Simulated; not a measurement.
# Angle-resolved view of bilayer HfBrN, part 2 of 4

Aim: the bands that angle-resolved photoemission would see on bilayer HfBrN, and the vacuum level.

DFT, PBEsol, plane-wave PAW, default files, scalar-relativistic (the session's first sound run).

So far, gap on the k-mesh (eV): step 3 (relaxation) 2.03.

### Step 4. Bands by layer

The main run: bands along the zone's path, each state's share in the top and middle regions, the DOS and the planar potential.

File input.yaml:

```yaml
crystal:
  lattice:
    - [3.5217393685, 0.0, 0.0]
    - [0.0, 4.083295421, 0.0]
    - [0.0, 0.0, 29.5098184]
  atoms:
    - { symbol: Br, position: [0.5, 0.5, 0.7396776409] }
    - { symbol: Hf, position: [0.0, 0.5, 0.6698385971] }
    - { symbol: "N", position: [0.0, 0.0, 0.6513913967] }
    - { symbol: "N", position: [0.5, 0.5, 0.6300976549] }
    - { symbol: Hf, position: [0.5, 0.0, 0.6116688078] }
    - { symbol: Br, position: [0.0, 0.0, 0.542135445] }
    - { symbol: Br, position: [0.5, 0.5, 0.457864555] }
    - { symbol: Hf, position: [0.0, 0.5, 0.3883311922] }
    - { symbol: "N", position: [0.0, 0.0, 0.3699023451] }
    - { symbol: "N", position: [0.5, 0.5, 0.3486086033] }
    - { symbol: Hf, position: [0.5, 0.0, 0.3301614029] }
    - { symbol: Br, position: [0.0, 0.0, 0.2603223591] }
kpoints:
  mp_grid: { grid: [8, 6, 1] }
scf:
  occupations: { method: fermi_dirac, width: 0.02 }
  n_extra_bands: 14
hamiltonian:
  xc: pbesol
  pseudopotentials: { kind: paw }
output:
  forces: true
  write_potential: true
  volumetric_format: []
  dos:
    projected: true
    de: 0.05
    e_range: [-30, 12]
    method: { smearing: { sigma: 0.12, scheme: gaussian } }
  eigenstates:
    kpoints:
      - [0.5, 0.0, 0.0]
      - [0.45, 0.0, 0.0]
      - [0.4, 0.0, 0.0]
      - [0.35, 0.0, 0.0]
      - [0.3, 0.0, 0.0]
      - [0.25, 0.0, 0.0]
      # [... 28 more points ...]
      - [0.5, 0.125, 0.0]
      - [0.5, 0.0625, 0.0]
    e_range: [-8.0, 6.0]
    unfold:
      supercell_matrix: [[1, 0, 0], [0, 1, 0], [0, 0, 1]]
      layers:
        axis: 3
        edges: [0.124775, 0.359255, 0.401066, 0.598934, 0.640744, 0.875224]
```

On the command line:

```sh
$ dft run input.yaml --threads 4 --pin off --max-ram 14336MiB --backend cpu --events-out ev --progress --plain --runs-dir out
```

Numbers of over 12 decimals in the logs are rounded to 6 here.

The program printed:

```text
[...]
Crystal: 12 atoms, lattice volume = 424.360 Å³
Basis set: ecut = 420 eV, 8229 PW (Γ), exchange–correlation on 48×60×400 points (8 copies of the dense FFT grid, shifted against one another)
Bands: 90, of which v1, the nominal top of the filled ones, is band 76 counted from 1 (75 counted from 0)
Symmetry: 8 space group operations
[...]
k-points: 20 of 48
[...]
SCF iter   1: F=—  HF=-74872.492219 eV  |F-HF|=—  |Δ(HF+E_count)|=         —  Δρ=6.71e-3  dr2=2.18e-1  ethr=1.77e-3  ⟨swp⟩=8.3  Hψ=7841  notcnv=0  defer=14
[...]
SCF iter   8: F=-74872.449119 eV  HF=-74872.449119 eV  |F-HF|=1.79e-8  |Δ(HF+E_count)|=   1.34e-7  Δρ=3.32e-6  dr2=5.64e-8  ethr=6.58e-11  ⟨swp⟩=20.4  Hψ=18168  notcnv=0
SCF 1 converged in 8 iterations: F = -74872.449119 eV  dr2 = 5.64e-8
[...]
NSCF: frozen V_eff on 36 k-points
[...]
SCF converged after 8 iterations
Free energy (F): -74872.449119 eV
[...]
Internal energy: -74872.449119 eV  (E = F + TS)
E sigma→0 (E₀):  -74872.449119 eV
Fermi energy:    3.695075 eV
[...]
--- Forces (eV/Å), atoms counted from 1 ---
  atom   1  Br    -0.00000000     0.00000000     0.07206038
  atom   2  Hf    -0.00000000     0.00000000     0.05190102
  atom   3  N     -0.00000000    -0.00000000     0.01138252
  atom   4  N     -0.00000000     0.00000000     0.00430942
  atom   5  Hf    -0.00000000    -0.00000000     0.03777650
  atom   6  Br    -0.00000000    -0.00000000     0.00060820
  atom   7  Br     0.00000000     0.00000000    -0.00060820
  atom   8  Hf     0.00000000     0.00000000    -0.03777650
  atom   9  N      0.00000000    -0.00000000    -0.00430942
  atom  10  N      0.00000000     0.00000000    -0.01138252
  atom  11  Hf     0.00000000    -0.00000000    -0.05190102
  atom  12  Br     0.00000000    -0.00000000    -0.07206038
  max |Σ_I F_I| component: 1.39e-17 eV/Å
--- Band table (eV; the first three rows and the last of 20) ---
  k-point 0: bands = [... 72 lower, 1.9474, 2.0736, 2.6672, 2.6831, 4.7134, 4.7136, 5.7377, 5.7573, ... 10 higher]
  k-point 1: bands = [... 72 lower, 1.7087, 1.8220, 2.1496, 2.1614, 5.4224, 5.4310, 5.9328, 5.9517, ... 10 higher]
  k-point 2: bands = [... 72 lower, 1.3791, 1.4334, 1.5181, 1.5700, 5.8163, 5.9039, 5.9282, 5.9328, ... 10 higher]
  k-point 19: bands = [... 72 lower, 0.8269, 0.8269, 0.8387, 0.8387, 6.1666, 6.1666, 6.1943, 6.1943, ... 10 higher]
```

Wall time 35 s (4 threads of Intel Xeon at 2.70GHz, shared host); peak memory 1.7 GiB.

Numbers from this step:

```
free energy                                    : -74872.4491 eV
zero of energy                                 : valence-band maximum
share of occupied states in no projected shell : 0.003 of the occupied states in the window
```

A(k,E), total over k along the path and E. Zero: valence-band maximum.

Ten even steps from '0' (0.1 eV⁻¹) to '9' (12.5 eV⁻¹), each cell a mean:
```
3344444543333322234443111111112432223
6655433322222112444432211110001235676
5443222332112344221223334445654435755
0012331122333554443444444444344443000
0000001210002100011100000000000000000
0000000012220000000000000000000000000
0000000000000000000000000000000000000
0000000000000000000000000000000000000
0000000000000000000000000000000000000
0000000012221000000000000000000000000
0000001222222210000000000000000122100
6555444322223455444311110000003423566
4444555555554434443464445665553344334
1123445765554432222225544445544311111
5543124333344544322234542356776544445
7754441111111234654443479853334555677
2347865555555555678765543444444445432
3343233211111112235554210001111112333
1100001221111111221112343100001243211
0000000000011111000000002343344200000
0000000000000000000000000000100000000
0000000000000000000000000000000000000
```
Columns: k along the path (Å⁻¹) from 0 to 3.32; rows upwards: E (eV) from -6.69 to 4.99.

A(k,E), top over k along the path and E. Zero: valence-band maximum.

Ten even steps from '0' (0.03 eV⁻¹) to '9' (3.51 eV⁻¹), each cell a mean:
```
3344434444333322233332101111012332123
6554333222221112333332211110001134566
4433222222112334221122333345554334654
0011221112223454333333333333233332000
0000001110001100001000000000000000000
0000000011110000000000000000000000000
0000000000000000000000000000000000000
0000000000000000000000000000000000000
0000000000000000000000000000000000000
0000000011221000000000000000000000000
0000001212222200000000000000000022100
5554443222222354444311000000003323565
3334445555443223333354345555553333323
1122344665555542222225543344443211111
4432124222233445322333442356765444444
7654441111111124554433469843223445677
2347755555555555577655432233334444422
3332122211111111124443100000000111233
1000000111111001110012332100000232111
0000000000001111000000001333333200000
0000000000000000000000000000000000000
0000000000000000000000000000000000000
```
Columns: k along the path (Å⁻¹) from 0 to 3.32; rows upwards: E (eV) from -6.69 to 4.99.

A(k,E), middle over k along the path and E. Zero: valence-band maximum.

Ten even steps from '_' (0.03 eV⁻¹) to '@' (3.29 eV⁻¹), each cell a mean:
```
----======--::----::::::----::....::::::--::..____......__..::--::::..::--
======--------::::::::::......::----------::::......__________..::--==++==
--::::......::::::::....::------::::....::::::--------======----::--==----
______..........::--------======------------------------::--------::______
________________________..________....____________________________________
__________________________________________________________________________
__________________________________________________________________________
__________________________________________________________________________
__________________________________________________________________________
__________________________________________________________________________
____________......::::::::....____________________________________________
++++++++====--::--------==++**########++--::::....__________........--++++
====++****++++**%%%%%%%%%%##**++******##@@++==++++**++======--==**##**====
....::--==++##@@@@####**====--::::::::::--##++====--======++**++--::......
++++--::..--**++======++****====--------==++%%++::--++**####******++++++++
====----++**::..______....::==++++======--::--##@@##****++++++++==----====
::::--++++--::::::::::::::::------==----====++**##%%##**++++++++++==--::::
==++****==--::................::::--======--::........::::::::::::::--====
----..______............________..................____________..--======--
________________________......____________________..........::..__________
__________________________________________________________________________
__________________________________________________________________________
```
Columns: k along the path (Å⁻¹) from 0 to 3.32; rows upwards: E (eV) from -6.69 to 4.99.

Peaks of A(k,E) at the labelled points: for each region the eleven nearest the zero at most, each over 6 % of that point's highest, and the highest may be left out; weight and spread sum the levels within three half widths or 0.3 eV, so near peaks share levels. Peaks of the spectral function, the first 40 of 96 rows:

```tsv
point	weight on	E (eV)	A (1/eV)	weight near the peak	rms spread of levels (eV)
X	total	-4.57	6.339	4	0.099
X	total	-4.45	6.408	4	0.099
X	total	-3.23	12.84	10	0.247
X	total	-2.77	8.011	8	0.251
X	total	-1.35	15.81	8	0.048
X	total	3.99	14.73	8	0.077
X	total	4.55	9.472	4	0.021
X	top	-4.41	1.94	0.948	0.07
X	top	-3.23	3.235	2.739	0.264
X	top	-2.79	2.199	1.997	0.236
X	top	-1.31	3.768	2.001	0.057
X	top	4.01	3.658	1.987	0.077
X	top	4.57	2.389	1.011	0.02
X	middle	-4.61	3.49	1.677	0.047
X	middle	-3.53	1.518	1.096	0.146
X	middle	-3.31	1.646	1.096	0.146
X	middle	-2.65	2.709	1.386	0.073
X	middle	-1.35	4.594	2.145	0.01
X	middle	3.99	2.16	1.158	0.078
X	middle	4.55	2.49	1.106	0.02
Γ	total	-5.07	3.759	2	0.07
Γ	total	-3.87	10.17	6	0.093
Γ	total	-2.31	9.24	6	0.137
Γ	total	-1.83	8.335	7	0.288
Γ	total	-0.67	4.344	2	0.063
Γ	total	-0.01	4.688	2	0.008
Γ	total	2.03	4.509	2	0
Γ	total	3.07	5.037	4	0.197
Γ	total	3.45	5.09	4	0.197
Γ	total	4.47	5.913	4	0.2
Γ	top	-5.05	0.916	0.483	0.07
Γ	top	-3.87	2.538	1.496	0.093
Γ	top	-2.31	2.375	1.401	0.125
Γ	top	-1.85	2.623	1.745	0.254
Γ	top	-1.45	1.207	1.605	0.234
Γ	top	-0.69	1.121	0.516	0.063
Γ	top	-0.01	1.172	0.5	0.008
Γ	top	2.03	1.127	0.499	0
Γ	top	3.07	1.259	1.005	0.197
Γ	top	3.45	1.293	1.005	0.197
```

The DOS has structure finer than the step of the table below, so its rows give means over 1 eV, whole bins alone (the curve runs from -16.8 to 4.99 eV). Peaks (eV: height): total -11.2: 200; Hf 4f -11.2: 199; Br 4p -3.8: 6.25, -2.9: 7.14, -1.9: 10.7; N 2p -5.1: 3.43, -3.8: 9.42, -1.2: 5.65, -0.6: 3.80; Hf 5d 3.2: 10.3, 3.6: 9.03, 4.0: 10.3, 4.5: 8.00.

* holds the states left over by the projection beside any projected weight of its own. Table of DOS by E, zero at the valence-band maximum; means over each step; 7 of 9 lines; values in states/eV/cell:

```tsv
E (eV)	total	Hf 4f	Br 4p	N 2p	Hf 5d	N 2s	Hf 6s
-16	0	0	0	0	0	0	0
-15	2.75	0.00541	0.0128	0.00711	0.0978	0.133	0.383
-14	6.87	0.0531	0.0235	0.0160	0.579	0.878	0.394
-13	6.36	0.491	0.00423	0.0247	1.15	4.08	0.251
-12	0.105	0.0839	3.5e-5	2.6e-4	0.00298	0.0163	1.3e-4
-11	55.9	55.2	0.0135	0.122	0.134	0.331	0.0450
-10	0	0	0	0	0	0	0
-9	0	0	0	0	0	0	0
-8	0	0	0	0	0	0	0
-7	0	0	0	0	0	0	0
-6	0.120	5.6e-4	0.0112	0.0592	0.0321	1.1e-4	0.0151
-5	4.50	0.0163	0.777	2.01	1.13	0.0358	0.430
-4	12.2	0.0191	3.95	4.48	3.07	0.0843	0.245
-3	11.1	0.0211	5.43	2.91	2.27	0.0617	0.146
-2	12.5	0.0288	8.05	2.87	1.22	0.0693	0.0980
-1	7.29	0.0348	2.88	3.66	0.475	0.0458	0.0559
0	0.327	0.00257	0.0217	0.260	0.0307	0.00281	6.6e-4
1	0	0	0	0	0	0	0
2	0.187	2.1e-4	0.00114	0.0171	0.166	2.4e-5	2.4e-5
3	6.64	0.00459	0.378	0.795	4.89	0.0657	0.184
4	10.0	0.00447	0.708	0.901	7.50	0.0321	0.337
```

This run's widths, added to any smearing of the DOS itself: Gaussian 0.45 eV, Lorentzian 0.05 eV plus 0.08 an eV of depth. The intensity by binding energy, zero at the valence-band maximum; values in % of the maximum within 13 eV:

```tsv
binding energy (eV)	21.2 eV	40.8 eV	150 eV	1486.7 eV	5950 eV
-1	1.14	1.13	0.212	0.218	0.391
0	4.39	5.17	0.359	0.322	0.730
1	47.3	50.1	1.83	1.56	6.24
2	88.4	66.1	2.72	3.73	16.8
3	82.0	69.6	2.40	3.38	15.2
4	82.4	82.6	2.50	3.08	13.4
5	30.9	34.9	1.51	1.58	5.35
6	5.08	5.95	1.12	1.14	1.84
7	1.57	2.17	1.56	1.56	1.88
8	0.842	1.74	2.63	2.63	2.90
9	0.536	2.26	5.52	5.52	5.81
10	0.375	5.43	18.0	18.0	18.3
11	-	24.2	93.8	93.8	93.8
12	-	12.2	31.8	31.7	33.1
13	-	18.0	9.69	9.31	14.5
14	-	12.4	4.86	5.18	17.8
15	-	5.37	2.56	2.93	11.9
16	-	1.89	1.35	1.43	3.77
```

Maxima picked by a test of local sharpness, so broad peaks and shoulders can be missing; peaks within 0.45 eV of a curve's cut are left out. Valence peaks, by row:

```tsv
photon energy (eV)	binding energy (eV)	height (% of the maximum within 13 eV)	main shell	its share (%)
21.2	3.688	100	Hf 5d	35.76
21.2	1.788	92.42	Br 4p	61.97
40.8	13.14	18.4	N 2s	48.21
40.8	11.19	25.74	Hf 4f	83.41
40.8	3.688	100	N 2p	53.83
40.8	1.538	71.46	N 2p	59.21
150	11.14	100	Hf 4f	99.7
1487	11.14	100	Hf 4f	99.77
5950	14.29	19.21	Br 4s	76.15
5950	11.14	100	Hf 4f	98.63
5950	3.638	15.92	Br 4p	47.94
5950	1.838	17.2	Br 4p	80.07
```

The planar mean, electrostatic potential oscillates, so the rows of the table below give means over windows of 1 Å about each position, cut where the curve ends. Its maxima inside the range that stand out by 2 % of the span (Å: eV): 8.6: 1.03, 12.5: 0.905, 14.8: 4.62, 17.0: 0.905, 21.0: 1.03. Its minima: 7.7: -6.17, 10.9: -10.9, 13.4: -6.20, 16.1: -6.20, 18.6: -10.9, 21.8: -6.17.

From the valence-band maximum. The planar mean, electrostatic potential by z; means over each step:

z (Å), planar mean, electrostatic potential (eV) and a bar from the least value:
```
        0        6.0 ##############################
        1        6.0 ##############################
        2        6.0 ##############################
        3        6.0 ##############################
        4        6.0 ##############################
        5        6.0 ##############################
        6        5.8 ##############################
        7        0.7 #####################
        8       -3.7 #############
        9       -2.0 ################
       10       -9.4 ##
       11      -10.2 #
       12       -3.6 #############
       13       -2.5 ###############
       14       -1.5 #################
       15        3.1 #########################
       16       -4.8 ###########
       17       -0.7 ##################
       18       -7.6 ######
       19      -10.8 
       20       -6.2 ########
       21       -0.8 ##################
       22       -4.0 ############
       23        4.6 ############################
       24        6.0 ##############################
       25        6.0 ##############################
       26        6.0 ##############################
       27        6.0 ##############################
       28        6.0 ##############################
       29        6.0 ##############################
```

The intensity has structure finer than the step of the table below, so its rows give means over 1 eV, whole bins alone (the curve runs from -16.8 to 1.39 eV). Peaks (eV: height): Br K-beta valence -2.3: 100.0; Br K-beta valence, E along x -3.0: 93.3; Br K-beta valence, E along y -1.9: 121; Br K-beta valence, E along z -2.7: 96.0; Br L3-N1 -14.4: 99.9.

Shapes are the site's partial DOS without matrix elements, which overweights lines from ligand s bands. The intensity by emission energy less the core level's binding energy, zero at the valence-band maximum; means over each step; 7 of 10 lines; values in % of the unpolarised maximum:

```tsv
emission energy less the core level's binding energy (eV)	Br K-beta valence	Br K-beta valence, E along x	Br K-beta valence, E along y	Br K-beta valence, E along z	Br L3-N1	Hf L-beta5	N K
-16	1.58	1.63	1.44	1.66	39.8	17.7	0.214
-15	1.89	1.97	1.69	2.00	81.5	22.8	0.361
-14	2.22	2.32	1.98	2.37	90.6	27.2	0.567
-13	2.61	2.71	2.35	2.78	49.9	29.0	0.712
-12	3.15	3.27	2.83	3.34	23.1	28.1	1.08
-11	3.91	4.08	3.49	4.15	12.4	26.5	1.67
-10	5.01	5.27	4.42	5.34	7.53	26.2	0.972
-9	6.73	7.16	5.80	7.22	5.02	28.5	0.911
-8	9.59	10.4	7.99	10.4	3.66	34.5	1.34
-7	14.8	16.3	11.7	16.4	2.95	45.3	2.68
-6	25.0	28.2	18.6	28.2	2.89	61.8	11.7
-5	44.0	50.2	32.1	49.7	3.65	81.6	41.9
-4	70.8	78.4	56.8	77.1	4.45	96.6	84.9
-3	93.3	92.3	93.5	94.0	4.38	97.8	75.5
-2	96.8	83.2	119	88.8	3.04	84.7	71.4
-1	71.6	59.6	92.9	62.2	1.79	65.2	73.4
0	39.5	34.0	50.3	34.3	1.09	46.8	18.0
```

The broadened DOS, unweighted empty DOS by E, zero at the valence-band maximum; read off at these points:

```tsv
E (eV)	broadened DOS, unweighted empty DOS (states/eV/cell)
-0.96	0
-0.76	0
-0.56	0
-0.46	0
-0.26	0
-0.06	0
0.04	0
0.14	0
0.34	0
0.54	0
0.64	0
0.84	0
1.04	1.3e-5
1.24	3.9e-4
1.44	0.00526
1.64	0.0340
1.74	0.0660
1.94	0.154
2.14	0.256
2.34	0.508
2.54	1.18
2.74	2.68
2.84	3.94
3.04	7.39
3.24	10.3
3.44	11.2
3.64	10.8
3.84	10.5
3.94	10.4
4.14	9.70
4.34	9.11
```

The spectra weight each projected shell by its atomic cross section (Dirac–Hartree–Slater) and angular factor, for unpolarised light with the analyser at 45° from the beam. Broadening, on top of any smearing of the DOS itself: a Gaussian of 0.45 eV and a Lorentzian of 0.05 eV plus 0.08 times the binding energy (full widths), Fermi edge at 300 K. Each atom is damped by exp[−depth/(λ cos θ)], θ = 45° from the normal, λ from the universal curve. Curves are cut 10 eV under the photon energy, above any shell that the free atom's threshold puts out of reach, or at the lower edge of the window: 10.1 eV at 21.2 eV, 16.8 eV at 40.8 eV, 16.8 eV at 150 eV, 16.8 eV at 1486.7 eV and 16.8 eV at 5950 eV. A star in tables and legends marks shells that hold the states left over by the projection (0.3 % of the filled ones), a stand-in for orbitals that the files don't project on. Dipole terms alone, which is rough above 3 keV; no background, satellites or final-state effects.

Share of each shell in the spectrum's area (%), by photon energy:

```tsv
shell	21.2 eV	40.8 eV	150 eV	1486.7 eV	5950 eV
Br 4s	0.0	1.3	1.0	1.8	12.8
Br 4p	42.1	13.0	2.0	3.9	13.3
Hf 5d	25.7	25.6	0.2	2.2	8.1
Hf 4f	0.0	9.1	92.5	91.3	63.4
N 2s	0.0	5.6	1.7	0.6	1.3
N 2p	32.2	45.3	2.5	0.1	0.1
```

Cross sections used, in Mb an electron:

```tsv
shell	21.2 eV	40.8 eV	150 eV	1486.7 eV	5950 eV
Br 4s	-	0.062	0.046	0.0013	7.8e-5
Br 4p	3.2	0.20	0.026	8.7e-4	2.4e-5
Hf 5d	4.4	1.1	0.0071	1.0e-3	3.1e-5
Hf 4f	-	0.078	0.50	0.0073	4.2e-5
N 2s	-	0.52	0.12	5.8e-4	1.0e-5
N 2p	3.1	1.3	0.053	2.8e-5	1.2e-7
```

Regions along c: top from 18.9 to 25.8 Å, middle from 11.8 to 17.7 Å.

States with weight above 0.08 nearest the zero at X of the zone, within the window kept, -5.5 to 5.0 eV (levels that the program groups as degenerate share a row):

```tsv
E (eV)	weight, total	weight, top	weight, middle
-3.56	2.00	0.56	0.46
-3.33	2.00	0.49	0.36
-3.21	2.00	0.56	0.17
-3.20	2.00	0.44	0.10
-2.80	2.00	0.69	0.37
-2.63	2.00	0.31	1.01
-1.37	2.00	0.50	0.05
-1.36	2.00	0.49	0.25
-1.34	2.00	0.07	1.83
-1.25	2.00	0.94	0.01
```

States with weight above 0.08 nearest the zero at Γ of the zone, within the window kept, -5.5 to 5.0 eV (levels that the program groups as degenerate share a row):

```tsv
E (eV)	weight, total	weight, top	weight, middle
-1.85	1.00	0.47	0.04
-1.84	1.00	0.49	0.01
-1.79	1.00	0.10	0.68
-1.60	1.00	0.03	0.91
-1.45	1.00	0.24	0.47
-1.26	1.00	0.27	0.39
-0.74	1.00	0.29	0.17
-0.61	1.00	0.23	0.34
-0.02	1.00	0.25	0.03
0.00	1.00	0.25	0.04
```

States with weight above 0.08 nearest the zero at Y of the zone, within the window kept, -5.5 to 5.0 eV (levels that the program groups as degenerate share a row):

```tsv
E (eV)	weight, total	weight, top	weight, middle
-3.60	2.00	0.61	0.34
-3.59	2.00	0.38	0.05
-3.36	2.00	0.54	0.82
-2.77	2.00	0.60	0.69
-1.99	2.00	0.63	0.35
-1.50	2.00	0.35	1.01
-1.28	2.00	0.12	1.71
-1.21	2.00	0.89	0.02
3.03	2.00	0.45	0.58
3.07	2.00	0.55	0.36
```

States with weight above 0.08 nearest the zero at S of the zone, within the window kept, -5.5 to 5.0 eV (levels that the program groups as degenerate share a row):

```tsv
E (eV)	weight, total	weight, top	weight, middle
-3.01	2.00	0.03	1.75
-2.89	2.00	0.96	0.03
-2.75	2.00	0.45	0.44
-2.65	2.00	0.54	0.38
-2.02	2.00	0.53	0.59
-1.88	2.00	0.51	0.21
-1.86	2.00	0.48	0.71
-1.84	2.00	0.49	0.25
3.48	2.00	0.15	1.04
3.51	2.00	0.49	0.29
```

The largest force component on a free atom is 0.072 eV/Å. The relaxation held a dispersion term that this run leaves out, so the two needn't agree; the term doesn't enter the levels.

(Continued in part 3 of 4.)

[Logs are printed without paths, hosts, clocks, repeated set-up lines and the standing remarks that a program may print on its own settings, such as how far it seeks lower states.]

[Hosts, paths, dates, database ids (printed as entryN), source tags and the programs' standing remarks are cut or masked in the printed files.]

[Maps of the electrostatic potential energy from the program leave out the sawtooth potential of an applied field or a dipole correction, so their vacuum need not be flat; work functions include it.]
